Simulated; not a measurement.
# RbZnCl3 (model structure): what the settings do to the optical spectrum

How far do the settings move the optical read-outs of RbZnCl3 (model structure)? The cell was made here by substitution or stacking, whether or not such a phase is known. It was built so: All Cd replaced by Zn and Cs replaced by Rb in the Pm-3m structure of CsCdCl3.

Method: DFT, PBE, plane-wave PAW, default files, scalar-relativistic, independent-particle optical response without local fields.

## (1) The starting structure

Symmetry: Pm-3m, No. 221, cubic system. The conventional cell has a = 4.890 Å, b = 4.890 Å, c = 4.890 Å, α = 90.00°, β = 90.00°, γ = 90.00°. Nearest to Rb lie 12 Cl at 3.46 Å. Zn has 6 Cl at 2.44 Å nearest. Nearest to Cl lie 2 Zn at 2.44 Å and 4 Rb at 3.46 Å. All Cd replaced by Zn and Cs replaced by Rb in the Pm-3m structure of CsCdCl3. Farther neighbours and most contacts between anions are not listed.

Coordinates:

```cif
data_structure
_symmetry_space_group_name_H-M 'P 1'
_symmetry_Int_Tables_number 1
_cell_length_a 4.8898
_cell_length_b 4.8898
_cell_length_c 4.8898
_cell_angle_alpha 90.000
_cell_angle_beta 90.000
_cell_angle_gamma 90.000
_cell_volume 116.92
loop_
_atom_site_label
_atom_site_type_symbol
_atom_site_fract_x
_atom_site_fract_y
_atom_site_fract_z
_atom_site_occupancy
Rb1 Rb 0.00000 0.00000 0.00000 1
Zn2 Zn 0.50000 0.50000 0.50000 1
Cl3 Cl 0.50000 0.50000 0.00000 1
Cl4 Cl 0.50000 0.00000 0.50000 1
Cl5 Cl 0.00000 0.50000 0.50000 1
```

## (2) Relaxation

The structure was built or cut out here, so it is relaxed before any spectrum is computed.

This step: DFT, PBE, plane-wave PAW, default files, scalar-relativistic, relaxation.

The input, input.yaml:

```yaml
crystal:
  lattice:
    - [4.88979827, 0.0, 0.0]
    - [0.0, 4.88979827, 0.0]
    - [0.0, 0.0, 4.88979827]
  atoms:
    - { symbol: Rb, position: [0.0, 0.0, 0.0] }
    - { symbol: Zn, position: [0.5, 0.5, 0.5] }
    - { symbol: Cl, position: [0.5, 0.5, 0.0] }
    - { symbol: Cl, position: [0.5, 0.0, 0.5] }
    - { symbol: Cl, position: [0.0, 0.5, 0.5] }
kpoints:
  mp_grid: { grid: [5, 5, 5] }
scf:
  occupations: { method: fermi_dirac, width: 0.05 }
hamiltonian:
  xc: pbe
  pseudopotentials: { kind: paw }
output:
  forces: true
  stress: true
relax:
  f_tol: 0.02
  max_steps: 50
  cell: {}
```

Started as:

```bash
dft run input.yaml --threads 4 --pin off --max-ram 8192MiB --backend cpu --events-out ev --progress --plain --runs-dir out
```

Numbers of over 12 decimals in the logs are rounded to 6 here.

Log:

```text
Engine: dft, x86_64-unknown-linux-gnu
Pseudopotentials: kind: paw
Pseudopotential: Rb, paw, valence charge 9, recommended cutoff 420 eV (normal), Rb.paw
Pseudopotential: Zn, paw, valence charge 12, recommended cutoff 420 eV (normal), Zn.paw
Pseudopotential: Cl, paw, valence charge 7, recommended cutoff 420 eV (normal), Cl.paw
Functional definition: PBE
  parameter kappa = 0.804
[...]
F+E_penalty+E_count = -9831.99258103 eV   max|allowed force component| = 4.878e-30 eV/Å   (the final SCF, on the basis selected at the relaxed cell)
  cell:  # Å, volume = 125.5748 Å³
    - [5.007653, 0, 0]
    - [0, 5.007653, 0]
    - [0, 0, 5.007653]
  atoms:
    - { symbol: Rb, position: [0, 0, 0] }
    - { symbol: Zn, position: [0.5, 0.5, 0.5] }
    - { symbol: Cl, position: [0.5, 0.5, 0] }
    - { symbol: Cl, position: [0.5, 0, 0.5] }
    - { symbol: Cl, position: [0, 0.5, 0.5] }
[key lines of the parts left out:]
SCF converged after 7 iterations
Free energy (F): -9831.992581 eV
Fermi energy:    3.661943 eV
P = ⅓ Tr σ = 0.0054 GPa (0.054 kbar)
```

It took 2.4 s on 4 threads of Intel Xeon Platinum 8488C (Sapphire Rapids), shared host; peak memory 0.5 GiB; 8.1 s of CPU time.

Relaxation path:

| step | energy less that of the first step (eV) | largest force component (eV/Å) | pressure (GPa) | volume (Å³) |
| --- | --- | --- | --- | --- |
| 1 | 0.0000 | 0.0000 | 2.98 | 116.92 |
| 2 | -0.0639 | 0.0000 | 1.02 | 122.22 |
| 3 | -0.0738 | 0.0000 | 0.12 | 125.18 |
| 4 | -0.0739 | 0.0000 | 0.01 | 125.57 |
| 5* | -0.0753 | 0.0000 | 0.01 | 125.57 |

Relaxation steps marked * repeat the geometry before them on a plane-wave basis chosen anew for their cell, so energy and pressure can jump there.

The run keeps the 48 symmetry operations that it works with, so distortions that break them were not tested.

| conventional cell, symmetrised | before | after | change |
| --- | --- | --- | --- |
| a (Å) | 4.890 | 5.008 | +2.4 % |
| b (Å) | 4.890 | 5.008 | +2.4 % |
| c (Å) | 4.890 | 5.008 | +2.4 % |
| volume (Å³/atom) | 23.38 | 25.11 | +7.4 % |

The relaxed structure:

```cif
data_structure
_symmetry_space_group_name_H-M 'P 1'
_symmetry_Int_Tables_number 1
_cell_length_a 5.0077
_cell_length_b 5.0077
_cell_length_c 5.0077
_cell_angle_alpha 90.000
_cell_angle_beta 90.000
_cell_angle_gamma 90.000
_cell_volume 125.57
loop_
_atom_site_label
_atom_site_type_symbol
_atom_site_fract_x
_atom_site_fract_y
_atom_site_fract_z
_atom_site_occupancy
Rb1 Rb 0.00000 0.00000 0.00000 1
Zn2 Zn 0.50000 0.50000 0.50000 1
Cl3 Cl 0.50000 0.50000 0.00000 1
Cl4 Cl 0.50000 0.00000 0.50000 1
Cl5 Cl 0.00000 0.50000 0.50000 1
```

The relaxation ends with a pressure of 0.01 GPa.

## (3) Spectrum

The spectrum is a sum over vertical transitions between filled and empty bands at the fixed density, so many empty bands are needed.

This step: DFT, PBE, plane-wave PAW, default files, scalar-relativistic, independent-particle optical response without local fields.

The input, input.yaml:

```yaml
crystal:
  lattice:
    - [5.0076526039, 0.0, 0.0]
    - [0.0, 5.0076526039, 0.0]
    - [0.0, 0.0, 5.0076526039]
  atoms:
    - { symbol: Rb, position: [0.0, 0.0, 0.0] }
    - { symbol: Zn, position: [0.5, 0.5, 0.5] }
    - { symbol: Cl, position: [0.5, 0.5, 0.0] }
    - { symbol: Cl, position: [0.5, 0.0, 0.5] }
    - { symbol: Cl, position: [0.0, 0.5, 0.5] }
kpoints:
  mp_grid: { grid: [5, 5, 5] }
scf:
  occupations: { method: fixed }
hamiltonian:
  xc: pbe
  pseudopotentials: { kind: paw }
output:
  optics:
    e_range: [0, 22]
    de: 0.05
    sigma: 0.15
    nscf_kmesh: { grid: [6, 6, 6] }
    bands: { spectra_wanted_up_to: 22 }
```

Log:

```text
[...]
Crystal: 5 atoms, lattice volume = 125.575 Å³
Basis set: ecut = 420 eV, 2517 PW (Γ)
Bands: 26, of which v1, the nominal top of the filled ones, is band 21 counted from 1 (20 counted from 0)
[...]
k-points: 10 of 125
[...]
SCF 1 converged in 9 iterations: F = -9831.992665 eV  dr2 = 2.36e-12
[...]
SCF converged after 9 iterations
Free energy (F): -9831.992665 eV
[...]
Fermi energy:    2.827962 eV
[...]
(head of the table of spectra)
# eps_inf(xx yy zz) = 3.886431 3.886431 3.886431
# eps_inf_bands = all
# eps_inf_summed_bands(xx yy zz) = 3.860242 3.860242 3.860242
# eps_inf_completed(xx yy zz) = 3.886431 3.886431 3.886431
# k_sum = mesh_cells
# eps2_relative_error = 0.0004
# eps_inf_relative_error = 0.0038
# f_sum_n_eff(xx yy zz) = 28.846049 28.846049 28.846049 of n_electrons = 42.000000
# f_sum_n_eff_momentum_only(xx yy zz) = 35.654236 35.654236 35.654236
# n_bands = 86
# n_bands_set_by = photon_energy
# valid_up_to_ev = 32.001320
# evaluated_top_ev = 60.150000
# all_electron_strengths = true
# band_completion = completed
# lanczos_steps = 7
# wanted_up_to_ev = 22.000000
# change_inside_cells = 0.0003 (estimated)
```

Wall time 15 s (4 threads); peak memory 1.1 GiB.

This step gave:

* electronic dielectric constant ε∞, mean over x, y and z (by symmetry where fewer were run): 3.886
* absorption onset, first axis (α over 10⁴ cm⁻¹, or the direct gap if that lies higher): 1.844 eV
* main peak of Im epsilon, first axis: 9.335 eV
* photocurrent from vertical transitions in a film 500 nm thick on a perfect mirror (two passes), AM1.5G, no front reflection, all carriers collected: 17.81 mA/cm²
* least direct gap on the mesh: 1.809 eV
* bands summed: 86
* spectra valid up to: 32.00 eV
* program's estimate of the k-sum error in Im epsilon: 0.04 %
* electrons in the f-sum: 28.85

Im ε, any direction against photon energy; read off at these points:

photon energy (eV), Im ε, any direction and a bar:
```
     1.50       0.00 
     2.00       0.48 ###
     2.50       0.69 ####
     3.00       0.73 ####
     3.50       0.77 #####
     4.00       0.84 #####
     4.50       1.22 #######
     5.00       2.30 ##############
     5.50       2.82 #################
     6.00       2.46 ###############
     6.50       2.27 #############
     7.00       2.42 ##############
     7.50       2.73 ################
     8.00       3.52 #####################
     8.50       4.23 #########################
     9.00       4.19 #########################
     9.35       5.04 ##############################
     9.50       4.53 ###########################
    10.00       3.57 #####################
    10.50       2.79 #################
    11.00       2.75 ################
    11.50       2.55 ###############
    11.90       3.69 ######################
    12.00       3.68 ######################
    12.50       2.31 ##############
    13.00       1.96 ############
    13.50       1.52 #########
    14.00       1.26 ########
    14.50       1.50 #########
    15.00       1.35 ########
    15.50       1.33 ########
    16.00       1.70 ##########
    16.50       2.01 ############
    17.00       1.89 ###########
    17.50       2.14 #############
    18.00       1.54 #########
    18.50       1.64 ##########
    19.00       0.98 ######
    19.50       0.87 #####
    20.00       1.04 ######
    20.50       0.58 ###
    21.00       0.51 ###
    21.50       0.40 ##
    22.00       0.46 ###
```

The most distinct maxima of the Im ε, any direction lie at 5.55, 9.35, 11.90 and 17.45 eV, the highest at 9.35 eV. 

## (4) Sum at the mesh points, 6×6×6

How good is the plain sum over mesh points?

input.yaml: that of step 3 with these lines changed.

```diff
@@ -24,2 +24,3 @@
     nscf_kmesh: { grid: [6, 6, 6] }
+    kdotp_interpolation: "off"
     bands: { spectra_wanted_up_to: 22 }
```

Log:

```text
[...]
Crystal: 5 atoms, lattice volume = 125.575 Å³
Basis set: ecut = 420 eV, 2517 PW (Γ)
Bands: 26, of which v1, the nominal top of the filled ones, is band 21 counted from 1 (20 counted from 0)
[...]
k-points: 10 of 125
[...]
SCF 1 converged in 9 iterations: F = -9831.992665 eV  dr2 = 2.36e-12
[...]
SCF converged after 9 iterations
Free energy (F): -9831.992665 eV
[...]
Fermi energy:    2.827962 eV
[...]
(head of the table of spectra)
# eps_inf(xx yy zz) = 3.896781 3.896781 3.896781
# eps_inf_bands = all
# eps_inf_summed_bands(xx yy zz) = 3.870592 3.870592 3.870592
# eps_inf_completed(xx yy zz) = 3.896781 3.896781 3.896781
# k_sum = mesh_points (output.optics.kdotp_interpolation: off)
# eps_inf_relative_error = 0.0080
# f_sum_n_eff(xx yy zz) = 28.845553 28.845553 28.845553 of n_electrons = 42.000000
# f_sum_n_eff_momentum_only(xx yy zz) = 35.654571 35.654571 35.654571
# n_bands = 86
# n_bands_set_by = photon_energy
# valid_up_to_ev = 32.011289
# evaluated_top_ev = 60.150000
# all_electron_strengths = true
# band_completion = completed
# lanczos_steps = 7
# wanted_up_to_ev = 22.000000
```

Run time: 5.3 s. Hardware: 4 threads; peak memory 0.57 GiB; 18 s of CPU time.

Read-outs, printed or worked out from the files:

| Item | Value |
| --- | --- |
| electronic dielectric constant ε∞, mean over x, y and z (by symmetry where fewer were run) | 3.897 |
| spectra valid up to | 32.01 eV |

The sum runs over mesh points 0.21 Å⁻¹ apart with no interpolation, so peaks are partly noise of the mesh and static values carry its error.

The Im ε has structure finer than the step of the table below, so its rows give means over 0.5 eV, whole bins alone (the curve runs from 0 to 22 eV). Peaks (eV: height): base run 5.55: 2.83, 9.35: 5.04, 11.90: 3.69, 17.45: 2.15; sum at the mesh points, 6×6×6 5.60: 3.35, 7.10: 4.03, 7.85: 3.81, 8.60: 4.73, 9.15: 5.13, 10.05: 4.25, 12.00: 3.76.

The runs together. Table of Im ε by photon energy; means over each step:

| photon energy (eV) | base run | sum at the mesh points, 6×6×6 |
| --- | --- | --- |
| 1.0 | 0 | 0 |
| 1.5 | 0.0109 | 0.112 |
| 2.0 | 0.427 | 0.273 |
| 2.5 | 0.686 | 0.656 |
| 3.0 | 0.732 | 1.17 |
| 3.5 | 0.771 | 0.222 |
| 4.0 | 0.844 | 1.09 |
| 4.5 | 1.26 | 1.22 |
| 5.0 | 2.27 | 2.51 |
| 5.5 | 2.78 | 2.61 |
| 6.0 | 2.46 | 2.20 |
| 6.5 | 2.25 | 2.53 |
| 7.0 | 2.41 | 2.84 |
| 7.5 | 2.73 | 2.20 |
| 8.0 | 3.50 | 3.38 |
| 8.5 | 4.08 | 4.30 |
| 9.0 | 4.31 | 4.49 |
| 9.5 | 4.40 | 4.04 |
| 10.0 | 3.42 | 3.78 |
| 10.5 | 2.80 | 2.57 |
| 11.0 | 2.64 | 2.57 |
| 11.5 | 2.67 | 2.85 |
| 12.0 | 3.59 | 3.43 |
| 12.5 | 2.42 | 2.57 |
| 13.0 | 1.95 | 1.78 |
| 13.5 | 1.53 | 1.66 |
| 14.0 | 1.29 | 1.32 |
| 14.5 | 1.45 | 1.32 |
| 15.0 | 1.33 | 1.37 |
| 15.5 | 1.34 | 1.44 |
| 16.0 | 1.70 | 1.51 |
| 16.5 | 2.02 | 2.16 |
| 17.0 | 1.95 | 1.88 |
| 17.5 | 2.01 | 2.01 |
| 18.0 | 1.59 | 1.61 |
| 18.5 | 1.65 | 1.57 |
| 19.0 | 1.03 | 1.17 |
| 19.5 | 0.878 | 0.808 |
| 20.0 | 1.01 | 0.946 |
| 20.5 | 0.612 | 0.729 |
| 21.0 | 0.503 | 0.454 |
| 21.5 | 0.414 | 0.418 |

ε∞ goes from 3.89 to 3.90 and the least direct gap stays at 1.81 eV, in 36 % of the base run's time.

## (5) Norm-conserving files

Norm-conserving potentials need a higher cutoff and treat the core region otherwise than PAW, so they check the potentials.

This step: DFT, PBE, plane waves, norm-conserving files, scalar-relativistic, independent-particle optical response without local fields.

input.yaml: that of step 4 with these lines changed.

```diff
@@ -17,3 +17,3 @@
   xc: pbe
-  pseudopotentials: { kind: paw }
+  pseudopotentials: { kind: nc }
 output:
@@ -24,3 +24,2 @@
     nscf_kmesh: { grid: [6, 6, 6] }
-    kdotp_interpolation: "off"
     bands: { spectra_wanted_up_to: 22 }
```

Log:

```text
[...]
Crystal: 5 atoms, lattice volume = 125.575 Å³
Basis set: ecut = 1142.878222 eV, 11067 PW (Γ)
Bands: 30, of which v1, the nominal top of the filled ones, is band 25 counted from 1 (24 counted from 0)
[...]
k-points: 10 of 125
[...]
SCF 1 converged in 8 iterations: F = -7767.971471 eV  dr2 = 9.63e-9
[...]
SCF converged after 8 iterations
Free energy (F): -7767.971471 eV
[...]
Fermi energy:    3.339926 eV
[...]
(head of the table of spectra)
# eps_inf(xx yy zz) = 3.897319 3.897319 3.897319
# eps_inf_bands = all
# eps_inf_summed_bands(xx yy zz) = 3.868474 3.868474 3.868474
# eps_inf_completed(xx yy zz) = 3.897319 3.897319 3.897319
# k_sum = mesh_cells
# eps2_relative_error = 0.0005
# eps_inf_relative_error = 0.0038
# f_sum_n_eff(xx yy zz) = 29.638138 29.638138 29.638138 of n_electrons = 50.000000
# f_sum_n_eff_momentum_only(xx yy zz) = 38.158810 38.158810 38.158810
# n_bands = 89
# n_bands_set_by = photon_energy
# valid_up_to_ev = 31.985818
# evaluated_top_ev = 159.400000
# band_completion = completed
# lanczos_steps = 12
# wanted_up_to_ev = 22.000000
# change_inside_cells = 0.0003 (estimated)
```

The job ended after 38 s (4 threads; peak memory 2.2 GiB).

Read-outs, printed or worked out from the files:

```
absorption onset, first axis (α over 10⁴ cm⁻¹, or the direct gap if that lies higher)                                                               : 1.846 eV
main peak of Im epsilon, first axis                                                                                                                 : 9.338 eV
photocurrent from vertical transitions in a film 500 nm thick on a perfect mirror (two passes), AM1.5G, no front reflection, all carriers collected : 17.75 mA/cm²
least direct gap on the mesh                                                                                                                        : 1.810 eV
bands summed                                                                                                                                        : 89
spectra valid up to                                                                                                                                 : 31.99 eV
program's estimate of the k-sum error in Im epsilon                                                                                                 : 0.05 %
electrons in the f-sum                                                                                                                              : 29.64
```

(Part 1 of 2 ends here.)

[Logs are printed without paths, hosts, clocks, repeated set-up lines and the standing remarks that a program may print on its own settings, such as how far it seeks lower states.]

[Hosts, paths, dates, database ids (printed as entryN), source tags and the programs' standing remarks are cut or masked in the printed files.]
